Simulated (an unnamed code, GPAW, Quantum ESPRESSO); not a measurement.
# Angle-resolved view of monolayer T-SnS2, part 5 of 6

Wanted: the bands by layer, the work function or ionisation potential, and valence spectra of monolayer T-SnS2. Spin–orbit coupling is left out of the bands unless a step names it.

unnamed code, Quantum ESPRESSO 7.5 and GPAW 26.7.0; DFT, LDA, plane-wave PAW, default files, scalar-relativistic (the session's first sound run).

So far. Step 4 (Bands by layer): The largest force component on a free atom is 0.110 eV/Å. The relaxation held a dispersion term that this run leaves out, so the two needn't agree; the term doesn't enter the levels.

### 7. Projected DOS and spectra (continued)

Level of this step: DFT, LDA, plane waves, ultrasoft GBRV pseudopotentials, scalar-relativistic (Quantum ESPRESSO).

Simulated valence spectra by photon energy, shown to 13 eV, since a deeper line would dwarf them at some energies; the 100 % can be that line's tail at the edge; this run's widths, added to any smearing of the DOS itself: Gaussian 0.45 eV, Lorentzian 0.05 eV plus 0.05 an eV of depth. Intensity against binding energy, zero at the valence-band maximum; values in % of the maximum within 13 eV:

| binding energy (eV) | 21.2 eV | 40.8 eV | 60 eV | 1486.7 eV | 8047.8 eV |
| --- | --- | --- | --- | --- | --- |
| -1 | 0.847 | 1.58 | 2.55 | 1.84 | 0.878 |
| 0 | 32.8 | 33.4 | 34.4 | 27.3 | 7.92 |
| 1 | 72.8 | 72.9 | 72.1 | 61.5 | 22.4 |
| 2 | 38.1 | 38.6 | 36.0 | 38.7 | 24.0 |
| 3 | 31.7 | 32.7 | 30.1 | 35.6 | 25.7 |
| 4 | 25.1 | 26.7 | 24.7 | 30.7 | 23.7 |
| 5 | 9.23 | 14.3 | 14.3 | 22.1 | 24.3 |
| 6 | 6.25 | 12.5 | 13.3 | 24.0 | 33.8 |
| 7 | 8.80 | 15.6 | 16.9 | 31.6 | 50.8 |
| 8 | 0.967 | 4.09 | 6.78 | 7.07 | 7.27 |
| 9 | 0.329 | 4.24 | 7.42 | 7.21 | 5.74 |
| 10 | 0.189 | 7.72 | 11.1 | 14.4 | 12.5 |
| 11 | - | 41.8 | 41.3 | 87.2 | 86.5 |
| 12 | - | 32.5 | 32.4 | 67.9 | 69.6 |

Spectra as before, but with a recipe of its own (widths, and in some runs the light), which changes peak heights and what is resolved: Gaussian 0.45 eV, Lorentzian 0.05 eV plus 0.05 times the binding energy, unpolarised light, analyser at 45°, emission 45° from the normal, Fermi edge at 20 K; some photon energies differ too.

### 8. Quantum ESPRESSO: bands

The bands are solved at chosen points on the fixed potential, and their plane-wave coefficients give each state's share by layer.

File bands.in:

```
&control
  calculation = 'bands'
  prefix = 'pes'
  outdir = './tmp'
  pseudo_dir = './pp'
  verbosity = 'high'
/
&system
  ibrav = 0
  nat = 3
  ntyp = 2
  ecutwfc = 40.0
  ecutrho = 200.0
  occupations = 'smearing'
  nbnd = 21
  smearing = 'fd'
  degauss = 0.00147
/
&electrons
  conv_thr = 3e-09
  mixing_beta = 0.3
  electron_maxstep = 120
  mixing_mode = 'local-TF'
  diago_full_acc = .true.
/
ATOMIC_SPECIES
S 32.0600 s_lda_v1.4.uspp.F.UPF
Sn 118.7100 sn_lda_v1.4.uspp.F.UPF
CELL_PARAMETERS angstrom
 3.585791720 0.000000000 -0.000000000
 -1.792895860 3.105386722 -0.000000000
 -0.000000000 -0.000000000 17.934000000
ATOMIC_POSITIONS crystal
S 0.333333333 0.666666667 0.581969593
Sn -0.000000000 -0.000000000 0.500000000
S 0.666666667 0.333333333 0.418030407
K_POINTS crystal
48
 0.33333333 0.33333333 0.00000000 1
 0.31666667 0.31666667 0.00000000 1
 0.30000000 0.30000000 0.00000000 1
 0.28333333 0.28333333 0.00000000 1
 0.26666667 0.26666667 0.00000000 1
 0.25000000 0.25000000 0.00000000 1
 ! [... 40 more points ...]
 0.36666667 0.26666667 0.00000000 1
 0.35000000 0.30000000 0.00000000 1
```

The run is started by

```sh
OMP_NUM_THREADS=1 mpirun -n 4 pw.x -nk 4 -in bands.in > bands.out
```

Log:

```text
[banner, memory and clock lines left out]
Program PWSCF v.7.5 starts

          URL

     Atomic positions and unit cell read from directory:
     ./tmp/pes.save/

     Message from routine setup:
     using ibrav=0 with symmetry is DISCOURAGED, use correct ibrav instead

     G-vector sticks info

     bravais-lattice index     =            0
     lattice parameter (alat)  =       6.7762  a.u.
     unit-cell volume          =    1347.6419 (a.u.)^3
     number of atoms/cell      =            3
     number of atomic types    =            2
     number of electrons       =        26.00
     number of Kohn-Sham states=           21
     kinetic-energy cutoff     =      40.0000  Ry
     charge density cutoff     =     200.0000  Ry
     Exchange-correlation=  SLA  PZ   NOGX NOGC
                           (   1   1   0   0   0   0   0)

     celldm(1)=   6.776164  celldm(2)=   0.000000  celldm(3)=   0.000000
     celldm(4)=   0.000000  celldm(5)=   0.000000  celldm(6)=   0.000000

     crystal axes: (cart. coord. in units of alat)
               a(1) = (   1.000000   0.000000  -0.000000 )
               a(2) = (  -0.500000   0.866025  -0.000000 )
               a(3) = (  -0.000000  -0.000000   5.001406 )

     reciprocal axes: (cart. coord. in units 2 pi/alat)
               b(1) = (  1.000000  0.577350  0.000000 )
               b(2) = (  0.000000  1.154701  0.000000 )
               b(3) = (  0.000000  0.000000  0.199944 )

     PseudoPot. # 1 for S  read from file:
     ./pp/s_lda_v1.4.uspp.F.UPF
     Pseudo is Ultrasoft + core correction, Zval =  6.0
     Generated by new atomic code, or converted to UPF format
     Using radial grid of  907 points,  6 beta functions with:
                l(1) =   0
                l(2) =   0
                l(3) =   1
                l(4) =   1
                l(5) =   2
                l(6) =   2
     Q(r) pseudized with  8 coefficients,  rinner =    1.300   1.300   1.300
                                                       1.300   1.300

     PseudoPot. # 2 for Sn read from file:
     ./pp/sn_lda_v1.4.uspp.F.UPF
     Pseudo is Ultrasoft + core correction, Zval = 14.0
     Generated by new atomic code, or converted to UPF format
     Using radial grid of  891 points,  6 beta functions with:
                l(1) =   0
                l(2) =   0
                l(3) =   1
                l(4) =   1
                l(5) =   2
                l(6) =   2
     Q(r) pseudized with  8 coefficients,  rinner =    1.350   1.350   1.350
                                                       1.350   1.350

     atomic species   valence    mass     pseudopotential
     S                 6.00    32.06000     S ( 1.00)
     Sn               14.00   118.71000     Sn( 1.00)

     12 Sym. Ops., with inversion, found

                                    s                        frac. trans.

      isym =  1     identity

 cryst.   s( 1) = (     1          0          0      )
                  (     0          1          0      )
                  (     0          0          1      )

 cart.    s( 1) = (  1.0000000 -0.0000000  0.0000000 )
                  (  0.0000000  1.0000000  0.0000000 )
                  (  0.0000000  0.0000000  1.0000000 )

      isym =  2     180 deg rotation - cart. axis [1,0,0]

 cryst.   s( 2) = (     1          0          0      )
                  (    -1         -1          0      )
                  (     0          0         -1      )

 cart.    s( 2) = (  1.0000000  0.0000000  0.0000000 )
                  (  0.0000000 -1.0000000  0.0000000 )
                  (  0.0000000  0.0000000 -1.0000000 )

      isym =  3     120 deg rotation - cryst. axis [0,0,1]

 cryst.   s( 3) = (     0          1          0      )
                  (    -1         -1          0      )
                  (     0          0          1      )

 cart.    s( 3) = ( -0.5000000 -0.8660254  0.0000000 )
                  (  0.8660254 -0.5000000  0.0000000 )
                  (  0.0000000  0.0000000  1.0000000 )

      isym =  4     120 deg rotation - cryst. axis [0,0,-1]

 cryst.   s( 4) = (    -1         -1          0      )
                  (     1          0          0      )
                  (     0          0          1      )

 cart.    s( 4) = ( -0.5000000  0.8660254  0.0000000 )
                  ( -0.8660254 -0.5000000  0.0000000 )
                  (  0.0000000  0.0000000  1.0000000 )

      isym =  5     180 deg rotation - cryst. axis [0,1,0]

 cryst.   s( 5) = (    -1         -1          0      )
[...]
cart.    s( 5) = ( -0.5000000 -0.8660254  0.0000000 )
[...]
isym =  6     180 deg rotation - cryst. axis [1,1,0]

 cryst.   s( 6) = (     0          1          0      )
[...]
cart.    s( 6) = ( -0.5000000  0.8660254  0.0000000 )
[...]
isym =  7     inversion

 cryst.   s( 7) = (    -1          0          0      )
[...]
cart.    s( 7) = ( -1.0000000  0.0000000  0.0000000 )
[...]
isym =  8     inv. 180 deg rotation - cart. axis [1,0,0]

 cryst.   s( 8) = (    -1          0          0      )
[...]
cart.    s( 8) = ( -1.0000000 -0.0000000  0.0000000 )
[...]
isym =  9     inv. 120 deg rotation - cryst. axis [0,0,1]

 cryst.   s( 9) = (     0         -1          0      )
[...]
cart.    s( 9) = (  0.5000000  0.8660254  0.0000000 )
[...]
isym = 10     inv. 120 deg rotation - cryst. axis [0,0,-1]

 cryst.   s(10) = (     1          1          0      )
[...]
cart.    s(10) = (  0.5000000 -0.8660254  0.0000000 )
[...]
isym = 11     inv. 180 deg rotation - cryst. axis [0,1,0]

 cryst.   s(11) = (     1          1          0      )
                  (     0         -1          0      )
                  (     0          0          1      )

 cart.    s(11) = (  0.5000000  0.8660254  0.0000000 )
                  (  0.8660254 -0.5000000  0.0000000 )
                  (  0.0000000  0.0000000  1.0000000 )

      isym = 12     inv. 180 deg rotation - cryst. axis [1,1,0]

 cryst.   s(12) = (     0         -1          0      )
                  (    -1          0          0      )
                  (     0          0          1      )

 cart.    s(12) = (  0.5000000 -0.8660254  0.0000000 )
                  ( -0.8660254 -0.5000000  0.0000000 )
                  (  0.0000000  0.0000000  1.0000000 )

   Cartesian axes

     site n.     atom                  positions (alat units)
         1        S      tau(   1) = (  -0.0000000   0.5773503   2.9106662  )
[...]
k(   10) = (   0.1833333   0.3175426   0.0000000), wk =   0.0416667
        k(   11) = (   0.1666667   0.2886751   0.0000000), wk =   0.0416667
        k(   12) = (   0.1500000   0.2598076   0.0000000), wk =   0.0416667
        k(   13) = (   0.1333333   0.2309401   0.0000000), wk =   0.0416667
        k(   14) = (   0.1166667   0.2020726   0.0000000), wk =   0.0416667
        k(   15) = (   0.1000000   0.1732051   0.0000000), wk =   0.0416667
        k(   16) = (   0.0833333   0.1443376   0.0000000), wk =   0.0416667
[...]
cryst. coord.
[...]
k(   41) = (   0.4666667   0.0666667   0.0000000), wk =   0.0416667
        k(   42) = (   0.4500000   0.1000000   0.0000000), wk =   0.0416667
        k(   43) = (   0.4333333   0.1333333   0.0000000), wk =   0.0416667
        k(   44) = (   0.4166667   0.1666667   0.0000000), wk =   0.0416667
        k(   45) = (   0.4000000   0.2000000   0.0000000), wk =   0.0416667
        k(   46) = (   0.3833333   0.2333333   0.0000000), wk =   0.0416667
        k(   47) = (   0.3666667   0.2666667   0.0000000), wk =   0.0416667
        k(   48) = (   0.3500000   0.3000000   0.0000000), wk =   0.0416667

     Dense  grid:    64365 G-vectors     FFT dimensions: (  32,  32, 160)

     Smooth grid:    46127 G-vectors     FFT dimensions: (  27,  27, 144)

     The potential is recalculated from file :
     ./tmp/pes.save/charge-density

     negative rho (up, down):  4.648E-05 0.000E+00
     Starting wfcs are   17 randomized atomic wfcs +    4 random wfcs

     Band Structure Calculation
     Davidson diagonalization with overlap

     Computing kpt #:     1  of    12 on this pool

     Computing kpt #:     2  of    12 on this pool

     Computing kpt #:     3  of    12 on this pool

     Computing kpt #:     4  of    12 on this pool

     Computing kpt #:     5  of    12 on this pool

     Computing kpt #:     6  of    12 on this pool

     Computing kpt #:     7  of    12 on this pool

     Computing kpt #:     8  of    12 on this pool

     Computing kpt #:     9  of    12 on this pool

     Computing kpt #:    10  of    12 on this pool

     Computing kpt #:    11  of    12 on this pool

     Computing kpt #:    12  of    12 on this pool

     ethr =  1.15E-11,  avg # of iterations = 73.9

     End of band structure calculation

          k = 0.3333 0.5774 0.0000 (  5769 PWs)   bands (ev):

   -23.2008 -23.2008 -23.0861 -23.0861 -23.0489 -13.6024 -13.6024  -9.7008
    -6.2708  -6.2708  -5.8850  -3.2032  -3.2032   0.2476   3.6081   3.6081
     5.2405   6.1220   6.7632   6.7632   6.9213

          k = 0.3167 0.5485 0.0000 (  5763 PWs)   bands (ev):

   -23.2094 -23.1920 -23.0914 -23.0814 -23.0484 -13.6960 -13.5296  -9.6839
    -6.3483  -6.2419  -5.7932  -3.2876  -3.1213   0.2482   3.5238   3.6838
     5.2010   6.0359   6.6056   6.8937   6.9526

          k = 0.3000 0.5196 0.0000 (  5775 PWs)   bands (ev):

   -23.2169 -23.1838 -23.0962 -23.0785 -23.0472 -13.8205 -13.4701  -9.6291
    -6.4650  -6.1789  -5.6108  -3.3796  -3.0375   0.2550   3.4192   3.7661
     5.1060   5.8905   6.3996   6.9181   7.0053

          k = 0.2833 0.4907 0.0000 (  5747 PWs)   bands (ev):

   -23.2230 -23.1763 -23.1004 -23.0775 -23.0454 -13.9731 -13.4278  -9.5341
    -6.5538  -6.0904  -5.3992  -3.4715  -2.9587   0.2720   3.3112   3.8445
     4.9798   5.7522   6.1553   6.8195   7.0548

          k = 0.2667 0.4619 0.0000 (  5745 PWs)   bands (ev):

   -23.2274 -23.1696 -23.1040 -23.0778 -23.0437 -14.1484 -13.4063  -9.4002
    -6.5965  -5.9856  -5.1739  -3.5535  -2.8906   0.2995   3.2153   3.9080
     4.8376   5.6386   5.8873   6.6528   7.0579

          k = 0.2500 0.4330 0.0000 (  5733 PWs)   bands (ev):

   -23.2301 -23.1637 -23.1067 -23.0791 -23.0429 -14.3398 -13.4072  -9.2320
    -6.5862  -5.8735  -4.9414  -3.6147  -2.8381   0.3361   3.1430   3.9457
     4.6888   5.5552   5.6148   6.4631   6.9460

          k = 0.2333 0.4041 0.0000 (  5765 PWs)   bands (ev):

   -23.2311 -23.1588 -23.1086 -23.0808 -23.0434 -14.5406 -13.4309  -9.0359
    -6.5205  -5.7621  -4.7061  -3.6443  -2.8046   0.3793   3.1006   3.9475
     4.5376   5.3578   5.5026   6.2749   6.7265

          k = 0.2167 0.3753 0.0000 (  5751 PWs)   bands (ev):

   -23.2304 -23.1549 -23.1097 -23.0827 -23.0453 -14.7449 -13.4758  -8.8202
    -6.3999  -5.6569  -4.4726  -3.6337  -2.7914   0.4272   3.0889   3.9062
     4.3827   5.1367   5.4770   6.0990   6.4631

          k = 0.2000 0.3464 0.0000 (  5763 PWs)   bands (ev):

[...]
4.2205   4.9707   5.4642   5.9478   6.1936

          k = 0.1833 0.3175 0.0000 (  5755 PWs)   bands (ev):

[...]
4.0557   4.8691   5.4192   5.8626   5.9343

          k = 0.1667 0.2887 0.0000 (  5755 PWs)   bands (ev):

[...]
3.9096   4.8240   5.2969   5.6959   5.8837

          k = 0.1500 0.2598 0.0000 (  5757 PWs)   bands (ev):

[...]
3.8125   4.8060   5.1252   5.4968   5.9524

          k = 0.1333 0.2309 0.0000 (  5747 PWs)   bands (ev):

[...]
3.7700   4.7553   4.9394   5.3822   5.8836

          k = 0.1167 0.2021 0.0000 (  5755 PWs)   bands (ev):

[...]
3.7450   4.6209   4.7554   5.3963   5.7154

          k = 0.1000 0.1732 0.0000 (  5725 PWs)   bands (ev):

[...]
3.6878   4.4457   4.5804   5.5097   5.5423

          k = 0.0833 0.1443 0.0000 (  5731 PWs)   bands (ev):

[...]
3.5681   4.2993   4.4189   5.3805   5.6783

[...]
k = 0.4667 0.3464 0.0000 (  5762 PWs)   bands (ev):

[...]
3.7820   4.1107   7.1218   7.3043   7.6964

          k = 0.4500 0.3753 0.0000 (  5766 PWs)   bands (ev):

[...]
3.8807   3.9809   7.1487   7.3129   7.8090

          k = 0.4333 0.4041 0.0000 (  5774 PWs)   bands (ev):

[...]
3.9567   4.1080   7.1755   7.3036   7.8593

          k = 0.4167 0.4330 0.0000 (  5762 PWs)   bands (ev):

[...]
4.1417   4.3864   7.1876   7.2609   7.6763

          k = 0.4000 0.4619 0.0000 (  5749 PWs)   bands (ev):

   -23.2387 -23.1619 -23.1123 -23.0633 -23.0458 -13.9361 -13.4934  -9.5615
    -6.7492  -5.9214  -5.1479  -3.3411  -3.0128   0.0667   3.5158   3.5824
     4.4170   4.7370   7.1612   7.1716   7.4359

          k = 0.3833 0.4907 0.0000 (  5771 PWs)   bands (ev):

   -23.2293 -23.1715 -23.1058 -23.0689 -23.0468 -13.8547 -13.4910  -9.6069
    -6.6193  -6.0840  -5.3618  -3.3560  -3.0369   0.1702   3.5287   3.6196
     4.7335   5.1459   7.0351   7.0600   7.2390

          k = 0.3667 0.5196 0.0000 (  5771 PWs)   bands (ev):

   -23.2197 -23.1815 -23.0989 -23.0747 -23.0478 -13.7693 -13.5043  -9.6518
    -6.4778  -6.1966  -5.5855  -3.3302  -3.0761   0.2243   3.5200   3.6630
     5.0117   5.5808   6.8726   6.9217   7.1058

          k = 0.3500 0.5485 0.0000 (  5763 PWs)   bands (ev):

   -23.2101 -23.1914 -23.0922 -23.0805 -23.0485 -13.6838 -13.5396  -9.6868
    -6.3399  -6.2578  -5.7863  -3.2758  -3.1318   0.2443   3.5499   3.6574
     5.1871   5.9647   6.7392   6.8405   6.9837

     XML data file, pseudopotentials, collected wavefunctions

```

A(k,E), total over k along the path and E. Zero: valence-band maximum.

Ten even steps from '0' (0.02 eV⁻¹) to '9' (3.77 eV⁻¹), each cell a mean:
```
013333465246776420000000023100
000000003421011233333322310000
000000000131013210000011000000
000000000002320000000000000000
000123333331003331000000000000
333210000003331002310000002333
000000000000000000023200131000
000000000000000000000133200000
000000000000000000000000000000
000000000135653333211100000000
233333467658986212355666664332
543333554496468983211111113445
000113201520001336410000000000
000230016100000121366666532000
013212460000000012000011233310
443333300000000001300000003334
764332000000000000032000000367
000000000000000000001333333200
000000023333333332000000000000
000001310000000001320000000000
000132000000000000013100000000
123200000000000000000233333221
```
Columns: k along the path (Å⁻¹) from 0 to 2.76; rows upwards: E (eV) from -7.20 to 5.71.

Peaks of A(k,E) at the labelled points: for each region the eleven nearest the zero at most, each over 6 % of that point's highest, and the highest may be left out; weight and spread sum the levels within three half widths or 0.3 eV, so near peaks share levels. Peaks of the spectral function, the first 40 of 56 rows:

| point | weight on | E (eV) | A (1/eV) | weight near the peak | rms spread of levels (eV) |
| --- | --- | --- | --- | --- | --- |
| K | total | -3.87 | 6.531 | 2 | 0 |
| K | total | -3.47 | 3.572 | 1 | 0 |
| K | total | -0.79 | 6.369 | 2 | 0 |
| K | total | 2.65 | 3.184 | 1 | 0 |
| K | top | -3.87 | 1.747 | 0.532 | 0 |
| K | top | -3.47 | 1.125 | 0.321 | 0 |
| K | top | -0.79 | 2.141 | 0.673 | 0 |
| K | top | 2.65 | 1.1 | 0.346 | 0 |
| K | middle | -3.87 | 1.56 | 0.489 | 0 |
| K | middle | -3.49 | 0.296 | 0.061 | 0 |
| K | middle | -0.79 | 0.779 | 0.244 | 0 |
| K | middle | 2.65 | 0.657 | 0.206 | 0 |
| Γ | total | -5.15 | 3.165 | 1 | 0 |
| Γ | total | -1.09 | 3.413 | 1 | 0 |
| Γ | total | -0.49 | 6.732 | 2 | 0 |
| Γ | total | -0.07 | 6.725 | 2 | 0 |
| Γ | total | 2.57 | 3.232 | 1 | 0 |
| Γ | total | 3.79 | 3.244 | 1 | 0 |
| Γ | total | 5.43 | 6.419 | 2 | 0 |
| Γ | top | -5.15 | 1.008 | 0.318 | 0 |
| Γ | top | -1.09 | 1.139 | 0.332 | 0 |
| Γ | top | -0.49 | 2.356 | 0.698 | 0 |
| Γ | top | -0.07 | 2.545 | 0.761 | 0 |
| Γ | top | 2.57 | 0.82 | 0.253 | 0 |
| Γ | top | 3.79 | 0.832 | 0.256 | 0 |
| Γ | top | 5.43 | 1.325 | 0.41 | 0 |
| Γ | middle | -5.15 | 0.95 | 0.301 | 0 |
| Γ | middle | -1.09 | 0.543 | 0.161 | 0 |
| Γ | middle | -0.49 | 0.918 | 0.276 | 0 |
| Γ | middle | -0.07 | 0.645 | 0.186 | 0 |
| Γ | middle | 2.57 | 0.775 | 0.24 | 0 |
| Γ | middle | 3.79 | 0.761 | 0.234 | 0 |
| Γ | middle | 5.43 | 2.665 | 0.839 | 0 |
| M | total | -7.03 | 3.177 | 1 | 0 |
| M | total | -4.73 | 3.177 | 1 | 0 |
| M | total | -2.37 | 4.392 | 2 | 0.07 |
| M | total | -2.29 | 4.388 | 2 | 0.07 |
| M | total | -0.63 | 3.463 | 1 | 0 |
| M | total | -0.29 | 3.44 | 1 | 0 |
| M | total | 1.47 | 3.209 | 1 | 0 |

Levels are drawn here with a half width of 0.1 eV, so heights of A(k,E) don't compare between steps with other widths.

(Continued in part 6 of 6.)

[Logs are printed without paths, hosts, clocks, repeated set-up lines and the standing remarks that a program may print on its own settings, such as how far it seeks lower states.]

[Hosts, paths, dates, database ids (printed as entryN), source tags and the programs' standing remarks are cut or masked in the printed files.]

[Maps of the electrostatic potential energy from the unnamed code leave out the sawtooth potential of an applied field or a dipole correction, so their vacuum need not be flat; work functions include it.]
